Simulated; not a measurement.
# The ZnS/ZnSe superlattice along [001]: levels across the interface, part 2 of 3

Aim: core levels and layer-resolved states across the ZnS/ZnSe superlattice along [001].

DFT, LDA, plane-wave PAW, default files, scalar-relativistic.

So far: The structure; Relaxation.

## 3. Layer-resolved bands, DOS and potential

The main run: states along the in-plane path, weighed by the side they lie on, with the projected DOS and the planar potential.

File input.yaml:

```yaml
crystal:
  lattice:
    - [3.8212050455, 0.0, 0.0]
    - [0.0, 3.8212050455, 0.0]
    - [0.0, 0.0, 21.8455237661]
  atoms:
    - { symbol: Zn, position: [0.0, 0.0, 0.0014173797] }
    - { symbol: S, position: [0.5, 0.0, 0.0604987426] }
    - { symbol: Zn, position: [0.5, 0.5, 0.1196796387] }
    - { symbol: S, position: [0.0, 0.5, 0.1787430455] }
    - { symbol: Zn, position: [0.0, 0.0, 0.2378194544] }
    - { symbol: S, position: [0.5, 0.0, 0.2968958633] }
    - { symbol: Zn, position: [0.5, 0.5, 0.35595927] }
    - { symbol: S, position: [0.0, 0.5, 0.4151401661] }
    - { symbol: Zn, position: [0.0, 0.0, 0.4742215291] }
    - { symbol: Se, position: [0.5, 0.0, 0.540195327] }
    - { symbol: Zn, position: [0.5, 0.5, 0.605987934] }
    - { symbol: Se, position: [0.0, 0.5, 0.6719079344] }
    - { symbol: Zn, position: [0.0, 0.0, 0.7378194544] }
    - { symbol: Se, position: [0.5, 0.0, 0.8037309744] }
    - { symbol: Zn, position: [0.5, 0.5, 0.8696509748] }
    - { symbol: Se, position: [0.0, 0.5, 0.9354435818] }
kpoints:
  mp_grid: { grid: [6, 6, 2] }
scf:
  occupations: { method: fermi_dirac, width: 0.02 }
  n_extra_bands: 17
hamiltonian:
  xc: lda
  pseudopotentials: { kind: paw }
output:
  forces: true
  stress: true
  write_potential: true
  volumetric_format: []
  dos:
    projected: true
    de: 0.05
    e_range: [-30, 12]
    nscf_kmesh: { grid: [10, 10, 2] }
    method: { smearing: { sigma: 0.1, scheme: gaussian } }
  eigenstates:
    kpoints:
      - [0.5, 0.5, 0.0]
      - [0.46428571, 0.46428571, 0.0]
      - [0.42857143, 0.42857143, 0.0]
      - [0.39285714, 0.39285714, 0.0]
      - [0.35714286, 0.35714286, 0.0]
      - [0.32142857, 0.32142857, 0.0]
      # [... 26 more points ...]
      - [0.5, 0.4, 0.0]
      - [0.5, 0.45, 0.0]
    e_range: [-8.0, 6.0]
    unfold:
      supercell_matrix: [[1, 0, 0], [0, 1, 0], [0, 0, 1]]
      layers: { axis: 3, edges: [0.11836, 0.29782, 0.61227, 0.79782] }
```

On the command line:

```bash
$ dft run input.yaml --threads 3 --pin off --max-ram 8192MiB --backend cpu --events-out ev --progress --plain --runs-dir out
```

Numbers of over 12 decimals in the logs are rounded to 6 here.

The program printed:

```text
[...]
Crystal: 16 atoms, lattice volume = 318.980 Å³
Basis set: ecut = 420 eV, 6233 PW (Γ)
Bands: 109, of which v1, the nominal top of the filled ones, is band 92 counted from 1 (91 counted from 0)
Symmetry: 8 space group operations
[...]
k-points: 20 of 72
[...]
SCF iter   1: F=—  HF=-50993.049099 eV  |F-HF|=—  |Δ(HF+E_count)|=         —  Δρ=6.35e-3  dr2=1.03e-1  ethr=1.77e-3  ⟨swp⟩=6.0  Hψ=8792  notcnv=0  defer=29
[...]
SCF iter   9: F=-50993.013892 eV  HF=-50993.013892 eV  |F-HF|=7.02e-9  |Δ(HF+E_count)|=   2.25e-8  Δρ=2.50e-6  dr2=1.69e-8  ethr=5.43e-11  ⟨swp⟩=16.3  Hψ=17823  notcnv=0
SCF 1 converged in 9 iterations: F = -50993.013892 eV  dr2 = 1.69e-8
[...]
NSCF: frozen V_eff on 42 k-points
[...]
SCF converged after 9 iterations
Free energy (F): -50993.013892 eV
[...]
Internal energy: -50993.013892 eV  (E = F + TS)
E sigma→0 (E₀):  -50993.013892 eV
Fermi energy:    7.816403 eV
[...]
--- Forces (eV/Å), atoms counted from 1 ---
  atom   1  Zn     0.00000000     0.00000000    -0.00012681
  atom   2  S      0.00000000     0.00000000    -0.00082219
  atom   3  Zn     0.00000000     0.00000000     0.00011765
  atom   4  S     -0.00000000     0.00000000    -0.00025767
  atom   5  Zn     0.00000000     0.00000000     0.00000000
  atom   6  S      0.00000000     0.00000000     0.00025767
  atom   7  Zn    -0.00000000     0.00000000    -0.00011765
  atom   8  S     -0.00000000     0.00000000     0.00082219
  atom   9  Zn     0.00000000     0.00000000     0.00012681
  atom  10  Se     0.00000000     0.00000000     0.00113295
  atom  11  Zn     0.00000000     0.00000000     0.00002042
  atom  12  Se    -0.00000000     0.00000000     0.00027443
  atom  13  Zn     0.00000000     0.00000000     0.00000000
  atom  14  Se     0.00000000     0.00000000    -0.00027443
  atom  15  Zn    -0.00000000     0.00000000    -0.00002042
  atom  16  Se     0.00000000     0.00000000    -0.00113295
  max |Σ_I F_I| component: 1.46e-27 eV/Å
--- Stress (GPa, compression-positive) ---
        0.572530       0.000000       0.000000
        0.000000       0.572530       0.000000
        0.000000       0.000000      -0.006237
  P = ⅓ Tr σ = 0.3796 GPa (3.796 kbar)
--- Band table (eV; the first three rows and the last of 20) ---
  k-point 0: bands = [... 88 lower, 6.5345, 6.8316, 7.0493, 7.0493, 8.5629, 9.6836, 9.9362, 9.9371, ... 13 higher]
  k-point 1: bands = [... 88 lower, 6.6605, 6.6605, 7.0223, 7.0223, 8.9844, 9.1202, 9.7094, 9.9273, ... 13 higher]
  k-point 2: bands = [... 88 lower, 6.5045, 6.5364, 6.5400, 6.9891, 9.6767, 9.9528, 9.9916, 10.1629, ... 13 higher]
  k-point 19: bands = [... 88 lower, 4.3455, 4.3633, 4.4727, 4.4727, 9.8949, 9.8949, 10.0538, 10.0538, ... 13 higher]
```

Wall time 2.2 min (3 threads of Intel Xeon at 2.80GHz (Skylake/Cascade Lake), shared host); peak memory 1.5 GiB; 5.6 min of CPU time.

This step gave:

| Property | Result |
| --- | --- |
| free energy | -50993.0139 eV |
| Fermi energy | 7.816 eV |
| pressure | 0.3796 GPa |
| gap on the k-mesh | 1.514 eV |
| zero of energy | valence-band maximum |
| share of occupied states in no projected shell | 0.0113 of the occupied states in the window |

A(k,E), total over k along the path and E. Zero: valence-band maximum.

Ten even steps from '0' (0.2 eV⁻¹) to '9' (35.1 eV⁻¹), each cell a mean:
```
00000000111000000111100000111111000
00110111111100000100000000011011100
11111221111111111100000000001110011
11111100111111111111110001111111111
11110000000111111111111000000001111
00000000000000100000000000000000000
00000000000000000000000000000000000
00000000000000000000000000000000000
00000000000000000000000000000000000
00000000000000000000000000000000000
00000000000111111110000000000000000
00000000111111111111111111100000000
00000111111111211111122211221000000
00012211111111111111111111222221000
23321111111111111111100000012222332
22111111111111111001000000000112222
00111111000000000000100000000000000
00011100000000000000000000000000000
22221111110000000011111111111122222
22111111000000000001111111111111122
55444433333333333333334444444444455
99999999999999999999999999999999999
```
Columns: k along the path (Å⁻¹) from 0 to 2.81; rows upwards: E (eV) from -6.93 to 5.73.

A(k,E), ZnS middle over k along the path and E. Zero: valence-band maximum.

Values in eV⁻¹, 12 rows by 16 columns, each cell a mean:
```
0.65 0.73 0.60 1.04 0.94 0.56 0.50 0.57 0.77 0.53 0.36 0.49 1.15 1.01 1.00 0.66
0.96 0.99 1.24 1.11 1.25 0.97 0.72 0.83 0.55 0.37 0.48 0.49 0.84 1.09 0.76 0.95
0.74 0.62 0.30 0.16 0.41 0.98 1.14 1.03 0.91 0.83 0.66 0.63 0.35 0.37 0.72 0.76
0.14 0.09 0.06 0.05 0.07 0.22 0.34 0.28 0.15 0.11 0.14 0.14 0.06 0.06 0.08 0.14
0.05 0.05 0.04 0.05 0.06 0.09 0.15 0.11 0.08 0.07 0.06 0.06 0.05 0.04 0.05 0.05
0.05 0.05 0.06 0.10 0.23 0.40 0.47 0.44 0.31 0.17 0.12 0.11 0.08 0.06 0.05 0.05
0.09 0.11 0.29 0.73 0.95 1.05 1.22 1.12 1.12 1.24 1.25 1.14 0.58 0.23 0.11 0.09
0.61 1.05 1.23 0.97 0.99 1.08 0.99 1.09 1.05 0.96 1.07 1.14 1.58 1.30 1.04 0.62
1.93 1.38 1.06 1.23 1.15 1.06 0.98 0.96 0.84 0.65 0.40 0.41 0.54 1.14 1.46 1.93
0.41 0.64 0.89 0.73 0.65 0.51 0.47 0.50 0.60 0.56 0.52 0.47 0.49 0.50 0.47 0.40
1.61 1.44 1.13 0.90 0.68 0.53 0.50 0.52 0.72 1.03 1.14 1.15 1.24 1.38 1.54 1.62
4.83 4.82 4.75 4.58 4.33 4.14 4.08 4.12 4.26 4.52 4.85 5.00 4.93 4.85 4.83 4.83
```
Columns: k along the path (Å⁻¹) from 0 to 2.81; rows upwards: E (eV) from -6.93 to 5.73.

A(k,E), ZnSe middle over k along the path and E. Zero: valence-band maximum.

Ten even steps from '_' (0.04 eV⁻¹) to '@' (5.91 eV⁻¹), each cell a mean:
```
________________..::....________....::......________............______
____..________......::..__________..__________________....__......____
..........::::........::::........______________________....______....
....................__....................__________......::..........
..........______________..........__________________________..........
______________________________________________________________________
______________________________________________________________________
______________________________________________________________________
______________________________________________________________________
____________________________..________________________________________
____________________....::::..::::................____________________
______________............................::::::::::::________________
__________................::::::..::....::......__..::--::..__________
____..::::::..........::::............__________........::::::::..____
==----::................__________......______________....::::::----==
::::........::......__________________..____________________....::::::
________........________________________..____________________________
______......______________________________________............________
::::::::............________________....................::::::::::::::
................______________________................................
++++++++==========--------------------==========++++======++++++++++++
%%%%%%@@@@@@@@@@@@@@@@@@@@@@@@@@@@@@@@@@@@@@@@@@@@@@@@@@@@@@@@@@%%%%%%
```
Columns: k along the path (Å⁻¹) from 0 to 2.81; rows upwards: E (eV) from -6.93 to 5.73.

Peaks of A(k,E) at the labelled points: for each region the eleven nearest the zero at most, each over 6 % of that point's highest, less those above the energy where the solved bands run out; weight and spread sum the levels within three half widths or 0.3 eV, so near peaks share levels. Peaks of the spectral function, the first 40 of 86 rows:

```
point    weight on  E (eV)  A (1/eV)  weight near the peak  rms spread of levels (eV)
    M        total   -6.63     37.74                    40                      0.263
    M        total   -5.31     9.502                     8                      0.184
    M        total   -2.93     14.83                    16                      0.257
    M        total    2.67     3.902                     2                          0
    M        total    3.61     8.314                     6                      0.125
    M        total    4.27     7.181                     4                      0.032
    M        total    5.21     4.104                     4                      0.248
    M        total    5.69     3.874                     4                      0.248
    M   ZnS middle   -6.67     7.109                 7.701                      0.282
    M   ZnS middle   -5.37     2.768                 1.525                      0.036
    M   ZnS middle   -3.25     2.833                 2.685                      0.178
    M   ZnS middle   -3.03     2.722                 3.035                       0.24
    M   ZnS middle    2.67      0.58                  0.29                          0
    M   ZnS middle    3.63     1.554                 1.017                      0.111
    M   ZnS middle    4.29     1.488                 0.837                      0.025
    M   ZnS middle    5.21     0.797                 0.831                      0.247
    M   ZnS middle    5.69     0.854                 0.831                      0.247
    M  ZnSe middle   -6.59     6.427                 6.579                      0.235
    M  ZnSe middle   -4.95     2.405                 1.379                      0.019
    M  ZnSe middle   -2.81     3.013                 2.816                      0.192
    M  ZnSe middle    2.67     0.828                 0.431                          0
    M  ZnSe middle    3.59     1.491                 1.193                      0.135
    M  ZnSe middle    4.29      1.11                   0.6                      0.031
    M  ZnSe middle    5.21     0.721                  0.65                      0.246
    M  ZnSe middle    5.69     0.583                  0.65                      0.246
    Γ        total   -4.49     4.044                     2                      0.013
    Γ        total   -2.87     5.803                     6                      0.275
    Γ        total   -2.41     5.554                     6                      0.316
    Γ        total   -2.07     5.671                     7                      0.373
    Γ        total   -1.49     9.792                     8                      0.257
    Γ        total   -0.57     6.245                     7                      0.296
    Γ        total   -0.05     5.104                     5                      0.231
    Γ        total    1.51     2.107                     1                          0
    Γ        total    2.93     6.931                     6                      0.224
    Γ        total    3.91     6.881                     7                      0.271
    Γ        total    5.05     3.856                     2                      0.018
    Γ   ZnS middle   -5.25     0.497                  0.13                          0
    Γ   ZnS middle   -4.49     0.815                  0.41                      0.011
    Γ   ZnS middle   -2.85     1.965                 1.629                      0.213
    Γ   ZnS middle   -2.07     0.877                 1.144                      0.384
```

The DOS has structure finer than the step of the table below, so its rows give means over 0.5 eV, whole bins alone (the curve runs from -15.6 to 5.45 eV). Peaks (eV: height): total -12.65: 26.0, -6.85: 109, -6.55: 123; Zn 3d -6.55: 120; S 3p -6.95: 7.14, -2.65: 6.32, -2.15: 6.60, -1.55: 6.14; Se 4p -6.85: 5.41, -2.05: 6.01, -1.45: 6.18, -1.05: 6.08; Se 4s -12.65: 12.0.

* holds the states left over by the projection beside any projected weight of its own. The DOS by E, zero at the valence-band maximum; means over each step; 7 of 8 lines; values in states/eV/cell:

```
E (eV)    total    Zn 3d    S 3p    Se 4p    Se 4s     S 3s    Zn 4s
 -14.5        0        0       0        0        0        0        0
 -14.0    0.256   7.3e-4  4.8e-4   3.7e-4   0.0620    0.104   0.0879
 -13.5     3.94   0.0462  0.0176   0.0187     1.40     1.40     1.05
 -13.0     13.3    0.448  0.0503   0.0587     5.85     5.13     1.71
 -12.5     14.5    0.751  0.0215   0.0235     6.39     6.69    0.571
 -12.0  0.00412   2.4e-4       0        0  0.00171  0.00211   3.1e-5
 -11.5        0        0       0        0        0        0        0
 -11.0        0        0       0        0        0        0        0
 -10.5        0        0       0        0        0        0        0
 -10.0        0        0       0        0        0        0        0
  -9.5        0        0       0        0        0        0        0
  -9.0        0        0       0        0        0        0        0
  -8.5        0        0       0        0        0        0        0
  -8.0        0        0       0        0        0        0        0
  -7.5    0.268    0.215  0.0415  0.00140   2.5e-5   1.3e-4  0.00971
  -7.0     63.2     55.8    4.22     2.26  0.00555   0.0106    0.801
  -6.5     89.4     85.6   0.984     1.58    0.137    0.168    0.731
  -6.0     7.77     6.68   0.340    0.192    0.136    0.144    0.248
  -5.5     6.46    0.940    2.55     1.27   0.0610    0.107     1.48
  -5.0     11.2     1.82    2.62     3.52    0.181    0.239     2.72
  -4.5     5.06    0.985    1.19     1.49    0.187    0.196    0.913
  -4.0     3.59    0.636    1.06    0.970    0.167    0.163    0.511
  -3.5     7.68    0.833    3.88     2.09    0.113    0.122    0.367
  -3.0     10.4    0.914    4.60     3.89    0.112    0.110    0.382
  -2.5     12.2    0.926    5.60     4.78   0.0710   0.0739    0.274
  -2.0     13.2    0.999    5.68     5.64   0.0720   0.0619    0.233
  -1.5     12.2    0.934    5.15     5.46   0.0366   0.0337    0.123
  -1.0     8.57    0.654    2.72     4.77   0.0259   0.0153   0.0667
  -0.5     4.09    0.316   0.869     2.74  0.00863  0.00643   0.0216
   0.0    0.677   0.0529  0.0817    0.526   4.1e-4   2.8e-4   9.0e-4
   0.5   1.3e-4        0  1.2e-5   1.1e-4        0        0        0
   1.0        0        0       0        0        0        0   2.1e-5
   1.5   0.0203        0  6.5e-5   2.5e-5  0.00355  0.00365   0.0129
   2.0    0.157   8.8e-4  0.0106   0.0142   0.0205   0.0207   0.0857
   2.5    0.769  0.00357  0.0521   0.0696   0.0498   0.0629    0.341
   3.0     4.74   0.0191   0.310    0.372    0.174    0.213     1.62
   3.5     9.40   0.0392   0.696    0.770    0.198    0.265     2.86
   4.0     12.1   0.0467    1.07     1.08    0.213    0.253     3.85
   4.5     8.97   0.0311   0.775    0.863   0.0977    0.116     2.58
   5.0     6.18   0.0180   0.533    0.373   0.0254   0.0423     1.23
```

This run's widths, added to any smearing of the DOS itself: Gaussian 0.1 eV, Lorentzian 0.05 eV. The intensity by binding energy, zero at the valence-band maximum; values in % of the maximum within 13 eV:

| binding energy (eV) | 21.2 eV | 150 eV | 1486.7 eV | 5414.7 eV |
| --- | --- | --- | --- | --- |
| -1 | 0.234 | 0.0164 | 0.0337 | 0.0432 |
| 0 | 5.20 | 0.115 | 0.551 | 0.886 |
| 1 | 50.2 | 1.36 | 5.04 | 7.71 |
| 2 | 66.6 | 2.19 | 6.63 | 9.87 |
| 3 | 46.9 | 1.81 | 4.99 | 7.65 |
| 4 | 12.3 | 0.953 | 2.28 | 4.31 |
| 5 | 39.4 | 2.61 | 6.92 | 13.3 |
| 6 | 5.19 | 4.68 | 5.02 | 2.96 |
| 7 | 66.9 | 53.9 | 55.0 | 22.8 |
| 8 | 0.437 | 0.345 | 0.363 | 0.185 |
| 9 | 0.156 | 0.107 | 0.122 | 0.0915 |
| 10 | 0.0861 | 0.0542 | 0.0742 | 0.0965 |
| 11 | 0.0563 | 0.0376 | 0.0804 | 0.186 |
| 12 | - | 0.0681 | 0.330 | 1.09 |
| 13 | - | 1.98 | 13.8 | 50.3 |
| 14 | - | 0.0435 | 0.252 | 0.864 |
| 15 | - | 0.0134 | 0.0438 | 0.129 |

Maxima picked by a test of local sharpness, so broad peaks and shoulders can be missing; peaks within 0.45 eV of a curve's cut are left out. Valence peaks, by row:

| photon energy (eV) | binding energy (eV) | height (% of the maximum within 13 eV) | main shell | its share (%) |
| --- | --- | --- | --- | --- |
| 21.2 | 6.83 | 100 | Zn 3d | 47.6 |
| 21.2 | 5.13 | 46.32 | Se 4p | 67.14 |
| 21.2 | 4.13 | 13.5 | Se 4p | 64.31 |
| 21.2 | 3.18 | 45.57 | Se 4p | 61.57 |
| 21.2 | 2.68 | 58.22 | Se 4p | 56.32 |
| 21.2 | 2.18 | 70.91 | Se 4p | 62.68 |
| 21.2 | 1.53 | 66.57 | Se 4p | 64.41 |
| 21.2 | 1.08 | 56.19 | Se 4p | 76.31 |
| 150 | 12.63 | 4.399 | S 3s | 45.97 |
| 150 | 6.83 | 83.01 | Zn 3d | 98.85 |
| 150 | 6.53 | 100 | Zn 3d | 99.73 |
| 1487 | 12.63 | 28.09 | Se 4s | 49.71 |
| 1487 | 6.83 | 85.75 | Zn 3d | 94.32 |
| 1487 | 6.53 | 100 | Zn 3d | 98.29 |
| 1487 | 5.13 | 7.98 | Se 4p | 37.37 |
| 1487 | 2.18 | 7.068 | Se 4p | 60.3 |
| 1487 | 1.48 | 6.528 | Se 4p | 65.05 |
| 1487 | 1.08 | 5.635 | Se 4p | 72.95 |
| 5415 | 12.68 | 100 | Se 4s | 64.57 |
| 5415 | 6.83 | 36.48 | Zn 3d | 75.23 |
| 5415 | 6.53 | 37.38 | Zn 3d | 89.22 |
| 5415 | 5.13 | 15.28 | Zn 4s | 44.59 |
| 5415 | 4.13 | 4.901 | Se 4p | 31.09 |
| 5415 | 3.18 | 7.788 | Se 4p | 63.23 |
| 5415 | 2.88 | 8.676 | Se 4p | 65.64 |
| 5415 | 2.18 | 10.5 | Se 4p | 74.26 |
| 5415 | 1.48 | 9.559 | Se 4p | 81.31 |
| 5415 | 1.08 | 8.653 | Se 4p | 86.96 |

The planar mean, electrostatic potential oscillates, so the rows of the table below give means over windows of 0.5 Å about each position, cut where the curve ends. Its maxima inside the range that stand out by 2 % of the span (Å: eV): 0.58: -2.59, 2.04: -2.57, 3.20: -2.60, 4.66: -2.59, 5.68: -2.63, 7.28: -2.62, 8.30: -2.58, 9.76: -2.61, 11.80: -1.28, 14.71: -1.29, 17.62: -1.29, 20.39: -1.28. Its minima: 1.31: -3.41, 2.62: -3.58, 3.93: -3.41, 5.24: -3.57, 6.55: -3.40, 7.72: -3.56, 9.03: -3.41, 10.34: -3.54, 13.25: -3.48, 16.17: -3.46, 18.93: -3.45.

From the valence-band maximum. The planar mean, electrostatic potential by z; means over each step:

| z (Å) | planar mean, electrostatic potential (eV) |
| --- | --- |
| 0.0 | -3.43 |
| 0.5 | -2.82 |
| 1.0 | -3.12 |
| 1.5 | -3.27 |
| 2.0 | -2.74 |
| 2.5 | -3.35 |
| 3.0 | -2.93 |
| 3.5 | -3.01 |
| 4.0 | -3.32 |
| 4.5 | -2.80 |
| 5.0 | -3.25 |
| 5.5 | -3.06 |
| 6.0 | -2.90 |
| 6.5 | -3.34 |
| 7.0 | -2.87 |
| 7.5 | -3.11 |
| 8.0 | -3.19 |
| 8.5 | -2.80 |
| 9.0 | -3.33 |
| 9.5 | -2.98 |
| 10.0 | -2.96 |
| 10.5 | -3.19 |
| 11.0 | -2.00 |
| 11.5 | -1.40 |
| 12.0 | -1.35 |
| 12.5 | -1.86 |
| 13.0 | -2.97 |
| 13.5 | -2.90 |
| 14.0 | -1.82 |
| 14.5 | -1.35 |
| 15.0 | -1.42 |
| 15.5 | -2.05 |
| 16.0 | -3.19 |
| 16.5 | -2.60 |
| 17.0 | -1.65 |
| 17.5 | -1.32 |
| 18.0 | -1.53 |
| 18.5 | -2.31 |
| 19.0 | -3.28 |
| 19.5 | -2.31 |
| 20.0 | -1.53 |
| 20.5 | -1.32 |
| 21.0 | -1.65 |
| 21.5 | -2.53 |

The intensity has structure finer than the step of the table below, so its rows give means over 1 eV, whole bins alone (the curve runs from -15.6 to 1.45 eV). Peaks (eV: height): Zn L-alpha -6.7: 100.0; S K-beta -2.3: 100.0; S K-beta, E along x -2.3: 101; S K-beta, E along y -2.3: 101; S K-beta, E along z -2.3: 98.2.

Shapes are the site's partial DOS without matrix elements, which overweights lines from ligand s bands. Intensity against emission energy less the core level's binding energy, zero at the valence-band maximum; means over each step; 7 of 11 lines; values in % of the unpolarised maximum:

```csv
emission energy less the core level's binding energy (eV),Zn L-alpha,S K-beta,"S K-beta, E along x","S K-beta, E along y","S K-beta, E along z","S L2,3",Se K-beta valence
-15,0.311,0.365,0.367,0.367,0.362,0.336,1.98
-14,0.514,0.581,0.580,0.580,0.582,10.1,2.51
-13,1.16,0.994,0.986,0.986,1.01,75.3,3.17
-12,1.09,0.853,0.855,0.855,0.849,29.1,3.82
-11,1.10,0.959,0.970,0.970,0.936,0.517,4.84
-10,1.81,1.41,1.44,1.44,1.37,0.146,6.72
-9,3.92,2.59,2.65,2.65,2.47,0.0805,10.4
-8,16.4,9.54,9.89,9.89,8.82,0.0715,18.4
-7,77.5,33.7,34.7,34.7,31.5,0.873,31.3
-6,55.9,31.7,32.5,32.5,30.1,2.51,42.5
-5,11.6,42.0,42.3,42.3,41.2,3.30,54.2
-4,4.83,47.5,47.2,47.2,48.0,2.75,66.4
-3,3.42,85.5,86.0,86.0,84.6,1.85,86.3
-2,2.84,95.6,95.8,95.8,95.2,1.03,98.7
-1,1.94,56.5,53.9,53.9,61.7,0.346,84.2
0,0.887,15.4,14.2,14.2,17.6,0.0551,51.3
```

[end of part 2 of 3]

[Logs are printed without paths, hosts, clocks, repeated set-up lines and the standing remarks that a program may print on its own settings, such as how far it seeks lower states.]

[Hosts, paths, dates, database ids (printed as entryN), source tags and the programs' standing remarks are cut or masked in the printed files.]

[Maps of the electrostatic potential energy from the program leave out the sawtooth potential of an applied field or a dipole correction, so their vacuum need not be flat; work functions include it.]
